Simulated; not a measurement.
# H_O (+1) in a 36-atom cell of ThTi2O6 (C2/m), part 2 of 2

How does the lattice of ThTi2O6 (C2/m) respond to H_O at charge +1, and which states lie at the filling edge? The model is a cell of 36 host atoms with 1 O taken out and 1 H put in.

Plane-wave PAW DFT, PBEsol; relaxation and single points of a defect supercell at fixed charge in a uniform background.

So far: The structure; Geometry, PBEsol.

## Step 3: Single point

Level of this step: plane-wave PAW DFT, PBEsol; single point of a charged defect supercell on the structure relaxed with PBEsol.

The relaxed structure is kept and the sampling changed to a 2×2×2 shifted mesh. This run also reports how far each state near the gap is spread.

The sampling is now a 2×2×2 shifted mesh.

qp1.point/input.yaml reads:

```yaml
crystal:
  checkpoint: "../qp1.relax.run"
  host: checkpoint
total_charge: 1
basis:
  ecutwfc: 420
  xc_grid: 2
hamiltonian:
  xc: pbesol
kpoints:
  mp_grid: { grid: [2, 2, 2], shift: [0.5, 0.5, 0.5] }
scf:
  occupations: { method: fermi_dirac, width: 0.01 }
  max_iter: 80
output:
  forces: true
  eigenvalues: true
  charged_corrections:
    epsilon: [[5.55, 0.0, 0.29], [0.0, 5.68, 0.0], [0.29, 0.0, 5.39]]
    static_epsilon: [[24.63, 0.0, 6.23], [0.0, 40.56, 0.0], [6.23, 0.0, 27.9]]
    defect_position: [0.332135, 0.35691, 0.667865]
  eigenstates: { localisation: true }
  populations: true
  band_densities: [{ bands: [v1, v1] }, { bands: [c1, c1] }]
  write_density: true
  write_potential: true
  volumetric_format: npy
checkpoint:
  read: "../qp1.relax.run"
  write: "../qp1.point.run"
  compress: false
  write_wavefunctions: false
  write_every: 100000
```

The run is started by

```
> dft run input.yaml --threads 4 --pin off --max-ram 7536MiB --backend cpu --events-out ev --progress --plain --runs-dir out
```

Numbers of over 12 decimals in the logs are rounded to 6 here.

Log:

```text
[...]
crystal.checkpoint: the structure is that of <dir>, a `relax` run, at its step 9: its result, under pbesol at a charge of 1 e; 36 atoms read, 0 with a starting moment; crystal.structure_sha256 for this input is
Th: projections on atomic orbitals take those of the free atom [Xe 4f14 5d10] 5f0 6s2 6p6 6d2 7s2, of charge +0.00 (hamiltonian.pseudopotentials.projection_atoms); [...]
[...]
Crystal: 36 atoms, lattice volume = 457.028 Å³
Basis set: ecut = 420 eV, 8965 PW (Γ), exchange–correlation on 108×120×144 points (8 copies of the dense FFT grid, shifted against one another)
Bands: 177, of which v1, the nominal top of the filled ones, is band 141 counted from 1 (140 counted from 0)
Symmetry: 1 space group operations
[...]
k-points: 4 of 8 (time reversal used)
[...]
Stability of the state it starts from, as read at its close in the unpolarized treatment: not read negative (Ritz values of 1 − χ₀K, real part plus size of imaginary part, from 1.2 to 2.4, by its mixing steps under no symmetry)
[...]
iter 1 solved again at ethr=1.97e-5 eV; its pass at ethr=3.10e-3 eV (dr2=5.56e-2 eV) is discarded
[...]
SCF iter   9: F=-85001.115715 eV  HF=-85001.115715 eV  |F-HF|=5.66e-9  |Δ(HF+E_count)|=   5.13e-8  Δρ=2.88e-6  dr2=4.74e-8  ethr=3.55e-11  ⟨swp⟩=10.5  Hψ=5155  notcnv=0
SCF 1 converged in 9 iterations: F = -85001.115715 eV  dr2 = 4.74e-8
[...]
SCF converged after 9 iterations
Free energy (F): -85001.115715 eV
[...]
Internal energy: -85001.115715 eV  (E = F + TS)
E sigma→0 (E₀):  -85001.115715 eV
Fermi energy:    9.906188 eV
[...]
--- Forces (eV/Å), atoms counted from 1 ---
  atom   1  Th    -0.00524459    -0.00671548     0.05267852
  atom   2  Th     0.00715044     0.04723040    -0.00254055
  [... 1 atom left out ...]
  atom   4  Th    -0.02726335     0.00666250    -0.08190528
  [... 1 atom left out ...]
  atom   6  Ti     0.24738459     0.00027948     0.04490325
  [... 3 atoms left out ...]
  atom  10  Ti    -0.20775010    -0.00085852     0.14252106
  [... 2 atoms left out ...]
  atom  13  O     -0.12254243     0.00130614    -0.07963053
  atom  14  O      0.05365834    -0.00222048    -0.09738936
  [... 2 atoms left out ...]
  atom  17  O      0.15475531    -0.05373454     0.08104163
  [... 2 atoms left out ...]
  atom  20  O      0.15474378     0.05520279     0.08037391
  [... 1 atom left out ...]
  atom  22  O      0.04627118    -0.00174603     0.03053468
  [... 3 atoms left out ...]
  atom  26  O     -0.13267188    -0.00032643    -0.10459118
  [... 3 atoms left out ...]
  atom  30  H      0.04156689     0.00017958    -0.02473099
  [... 6 atoms left out ...]
  max |Σ_I F_I| component: 1.69e-5 eV/Å
[...]
F Makov-Payne    = n/a  (the rows are of the electrons' constant alone; dft place-levels tells what screens the charge)
[...]
--- Band table (eV) ---
[...]
[... further k-points left out ...]
--- Löwdin populations: 36 sites ---
  site symbol       q [e]
     0     Th     10.8726
     1     Th     10.8764
  [... 1 atom left out ...]
     3     Th     10.8968
  [... 1 atom left out ...]
     5     Ti     10.7065
  [... 3 atoms left out ...]
     9     Ti     10.6982
  [... 2 atoms left out ...]
    12      O      6.6411
    13      O      6.6460
  [... 2 atoms left out ...]
    16      O      6.6522
  [... 2 atoms left out ...]
    19      O      6.6522
  [... 1 atom left out ...]
    21      O      6.5020
  [... 3 atoms left out ...]
    25      O      6.5629
  [... 3 atoms left out ...]
    29      H      1.2850
  [... 6 atoms left out ...]
  spilling = 0.003189 (of n_electrons = 282.000000)
--- Band densities, each state counted as filled ---
  window                                       electrons  max residual (eV)  cut levels
  bands: [v1, v1]                               2.000000             2.9e-9           0
  bands: [c1, c1]                               2.000000             4.3e-5           0
```

The job ended after 27 s (4 threads of Arm Neoverse V1, shared host; peak memory 1.7 GiB; 1.7 min of CPU time).

The column dr2 measures how far the density is from self-consistency, as an energy; F and HF (Harris–Foulkes) agree once it is small.

Under PBEsol at a 2×2×2 shifted mesh the largest force component on this structure is 0.25 eV/Å, so it isn't at rest in these settings.

States next to the filling edge at the first k-point, on the run's own zero (eigenstates.tsv). The participation number counts the atoms that a state is spread over, of 36; bands count from 0.

```csv
spin,band,energy (eV),occupation,participation,largest share on,share
both,135,7.906,2.00,22.5,O17,0.09
both,136,7.951,2.00,20.6,O24,0.11
both,137,8.047,2.00,22.3,O33,0.08
both,138,8.078,2.00,17.2,O22,0.13
both,139,8.191,2.00,18.5,O29,0.09
both,140,8.361,2.00,12.1,H30,0.23
both,141,11.450,0.00,4.4,Ti6,0.45
both,142,11.611,0.00,8.6,Ti9,0.18
both,143,11.658,0.00,7.1,Ti7,0.25
both,144,11.825,0.00,8.0,Ti10,0.24
both,145,11.867,0.00,12.2,Ti6,0.13
```

Under PBEsol at the first k-point of a 2×2×2 shifted mesh, the highest filled state is spread over 12 of 36 atoms, and the lowest empty one, 3.09 eV above it, is spread over 4 of 36 atoms.

Löwdin populations of the atoms near the centre, and their excess over far atoms of the same element, which can also hold differences between inequivalent host sites (the log counts sites from 0):

```csv
atom,distance from the centre (Å),electrons,excess
H30,0.07,1.285,-
Ti6,1.97,10.707,0.050
Ti10,2.14,10.698,0.041
Th4,2.35,10.897,0.022
O26,2.36,6.563,0.005
O14,2.55,6.646,0.088
O22,2.62,6.502,-0.056
O20,2.96,6.652,0.094
```

Smooth density of the highest filled band in the ac plane at fractional y = 0.357, through the centre, with atoms of Ti and O and H within 0.45 Å of it.

Values in Å⁻³, 13 rows by 16 columns, each cell a mean:
```
0.07 0.11 0.04 0.00 0.00 0.00 0.00 0.00 0.00 0.00 0.00 0.00 0.00 0.00 0.00 0.02
0.02 0.07 0.01 0.02 0.01 0.00 0.00 0.00 0.00 0.00 0.00 0.00 0.01 0.00 0.00 0.01
0.00 0.00 0.01 0.02 0.02 0.02 0.01 0.01 0.00 0.00 0.00 0.03 0.05 0.01 0.00 0.00
0.00 0.00 0.00 0.02 0.10 0.20 0.10 0.03 0.00 0.00 0.00 0.01 0.00 0.00 0.00 0.00
0.00 0.00 0.00 0.03 0.18 0.32 0.10 0.02 0.00 0.01 0.00 0.00 0.00 0.00 0.00 0.00
0.00 0.00 0.00 0.01 0.03 0.02 0.01 0.00 0.01 0.00 0.00 0.00 0.00 0.00 0.00 0.00
0.00 0.03 0.01 0.00 0.00 0.00 0.00 0.00 0.00 0.00 0.00 0.00 0.00 0.00 0.00 0.00
0.03 0.05 0.01 0.00 0.00 0.00 0.00 0.00 0.00 0.00 0.00 0.00 0.00 0.00 0.00 0.01
0.01 0.00 0.00 0.00 0.00 0.00 0.00 0.00 0.00 0.00 0.00 0.01 0.03 0.01 0.00 0.00
0.00 0.00 0.00 0.00 0.00 0.00 0.00 0.00 0.00 0.00 0.01 0.03 0.03 0.00 0.00 0.00
0.00 0.00 0.00 0.00 0.01 0.01 0.01 0.00 0.00 0.00 0.00 0.00 0.00 0.00 0.00 0.00
0.00 0.00 0.00 0.00 0.00 0.00 0.00 0.00 0.01 0.00 0.00 0.00 0.00 0.00 0.00 0.00
0.00 0.00 0.00 0.00 0.00 0.00 0.00 0.00 0.00 0.00 0.00 0.00 0.00 0.00 0.00 0.00
```
Columns run along a (8.0 Å), rows up along c (10.6 Å). Atoms in or near the plane, at fractional coordinates: Ti at (0.22, 0.28), Ti at (0.21, 0.79), O at (0.06, 0.44), O at (0.06, 0.94), O at (0.33, 0.17), H at (0.33, 0.67), O at (0.73, 0.27), O at (0.72, 0.78).

Smooth density of the lowest empty band in the ac plane at fractional y = 0.357, through the centre, with atoms of Ti and O and H within 0.45 Å of it.

Ten steps, logarithmic in the rise over the least value, from '_' (0.00 × 1e-1 Å⁻³) to '@' (8.04 × 1e-1 Å⁻³), each cell a mean:
```
____________________________________________
::::____::==--..__________________________..
::..__..**%%**....________________________..
____::==@@@@##++--::____________..__________
__..--**%%@@@@##==::..________..::__________
__....::****++==::..____________..__________
____..--==::__....__________________________
____..::::..________________________________
______......________________________________
______......________________________________
______......________________________________
____________________________________________
____..______________________________________
__....______________________________________
____________________________________________
__________......____________________________
________......__________________....________
____________________________________________
____________________________________________
____________________________________________
____________________________________________
____________________________________________
____________________________________________
____________________________________________
```
Columns run along a (8.0 Å), rows up along c (10.6 Å). Atoms in or near the plane, at fractional coordinates: Ti at (0.22, 0.28), Ti at (0.21, 0.79), O at (0.06, 0.44), O at (0.06, 0.94), O at (0.33, 0.17), H at (0.33, 0.67), O at (0.73, 0.27), O at (0.72, 0.78).

Valence density in the ac plane at fractional y = 0.357, through the centre, with atoms of Ti and O and H within 0.45 Å of it. It is the smooth field of the valence electrons, not physical close to the nuclei.

Values in e/Å³, 13 rows by 16 columns, each cell a mean:
```
3.6 4.4 1.1 0.2 0.2 0.2 0.2 0.2 0.1 0.1 0.0 0.0 0.0 0.0 0.1 0.6
2.6 2.2 1.1 2.7 2.4 0.5 0.2 0.1 0.0 0.0 0.1 0.5 0.8 0.4 0.2 0.7
0.2 0.3 3.0 7.6 4.6 0.6 0.1 0.0 0.0 0.1 1.1 4.7 4.3 0.9 0.2 0.1
0.1 0.2 0.5 0.8 0.6 0.6 0.3 0.1 0.1 0.2 0.7 1.6 0.9 0.2 0.1 0.0
0.1 0.1 0.1 0.2 0.5 0.9 0.3 0.3 0.6 0.9 0.6 0.2 0.1 0.0 0.0 0.0
0.1 0.1 0.1 0.1 0.1 0.1 0.2 0.4 1.0 1.1 0.6 0.2 0.1 0.0 0.0 0.0
1.1 1.8 0.7 0.2 0.1 0.2 0.2 0.2 0.3 0.2 0.1 0.1 0.0 0.0 0.0 0.2
4.4 4.8 1.1 0.4 0.5 0.4 0.2 0.1 0.0 0.0 0.0 0.1 0.1 0.1 0.2 0.8
0.7 0.6 1.2 5.2 5.4 1.1 0.1 0.0 0.0 0.0 0.4 1.9 2.6 0.8 0.2 0.3
0.1 0.2 1.3 3.9 2.9 1.0 0.5 0.2 0.1 0.1 1.1 4.2 3.5 0.7 0.1 0.1
0.1 0.1 0.2 0.4 2.5 5.7 2.9 0.5 0.3 0.4 0.5 0.5 0.3 0.1 0.0 0.0
0.0 0.1 0.1 0.3 1.3 2.0 0.8 0.5 1.2 1.4 0.8 0.2 0.1 0.0 0.0 0.0
0.2 0.3 0.2 0.1 0.1 0.1 0.2 0.5 0.9 0.8 0.4 0.1 0.0 0.0 0.0 0.1
```
Columns run along a (8.0 Å), rows up along c (10.6 Å). Atoms in or near the plane, at fractional coordinates: Ti at (0.22, 0.28), Ti at (0.21, 0.79), O at (0.06, 0.44), O at (0.06, 0.94), O at (0.33, 0.17), H at (0.33, 0.67), O at (0.73, 0.27), O at (0.72, 0.78).

From the caveats of place-levels on the PBEsol run of this state at a 2×2×2 shifted mesh, each cut to its opening words:

- charge +1: it parts from the run at its places by a charge that spreads by about 1.9 Å along one vector (1 Å or more is wide), by its potential at epsilon [[5.55, 0, [...]
- charge +1: its alignment with the host at atomic sites is doubtful: the mean over the far sites moves by -0.0705 eV from their farther parts to their nearer, more than [...]
- charge +1: its displacements don't fall off away from the defect: farther atoms stand 0.058 Å off the host's places

## Step 4: What came out

```json
{
 "charge": "+1",
 "total moment": "none, the run has no spin polarisation",
 "energy gained in the first finished relaxation of this state as set up": "1.04 eV, from the randomly displaced start",
 "largest displacement from the ideal sites": "0.16 Å",
 "neighbours of H30": "Ti 1.92, Ti 2.11, O 2.30, Th 2.41, O 2.58, O 2.61 Å",
 "move of H30 off its site": "0.06 Å",
 "highest filled state at the first k-point": "spread over 12 of 36 atoms",
 "lowest empty state at the first k-point": "3.09 eV above it, spread over 4 of 36 atoms"
}
```

What this shows: At charge +1 the cell relaxes by 1.04 eV from its start (a figure that depends in part on that start) in its first finished relaxation; after the last one (PBEsol) atoms stand up to 0.16 Å from the ideal sites; at the first k-point the highest filled state is spread over 12 of 36 atoms and the lowest empty one lies 3.09 eV above it. place-levels (PBEsol) holds charge +1 at 0 μB, and puts (+2/+1) at -0.11 eV (with band filling) and (+1/0) at 2.98 eV (with band filling) (no change of the lowest state) above the valence top, with a gap of 2.97 eV. The energy fell by 1.040 eV from the randomly displaced start; against the sites as typed, O14 ends farthest off, by 0.16 Å, once the mean shift is taken out. Against a neutral run at the same places, place-levels reads the difference in charge as wide (1.85 Å where it is widest against the cell, wide from 0.97 Å); the carrier so read can be that of either run. Limits: the images are only 7.6 Å apart; PBEsol makes the gap too small and tends to spread out bound carriers; spin–orbit coupling, which can matter with heavy atoms, is left out; force components of up to 0.25 eV/Å remain in a run at the final settings.

[Logs are printed without paths, hosts, clocks, repeated set-up lines and the standing remarks that a program may print on its own settings, such as how far it seeks lower states.]

[Hosts, paths, dates, database ids (printed as entryN), source tags and the programs' standing remarks are cut or masked in the printed files.]

[A defect's name tells the site on which it was built; relaxed atoms can leave that site.]

[For some hosts the program warned that the k-mesh of the response run may be too coarse for force constants and the static dielectric constant; such warnings are not shown here.]
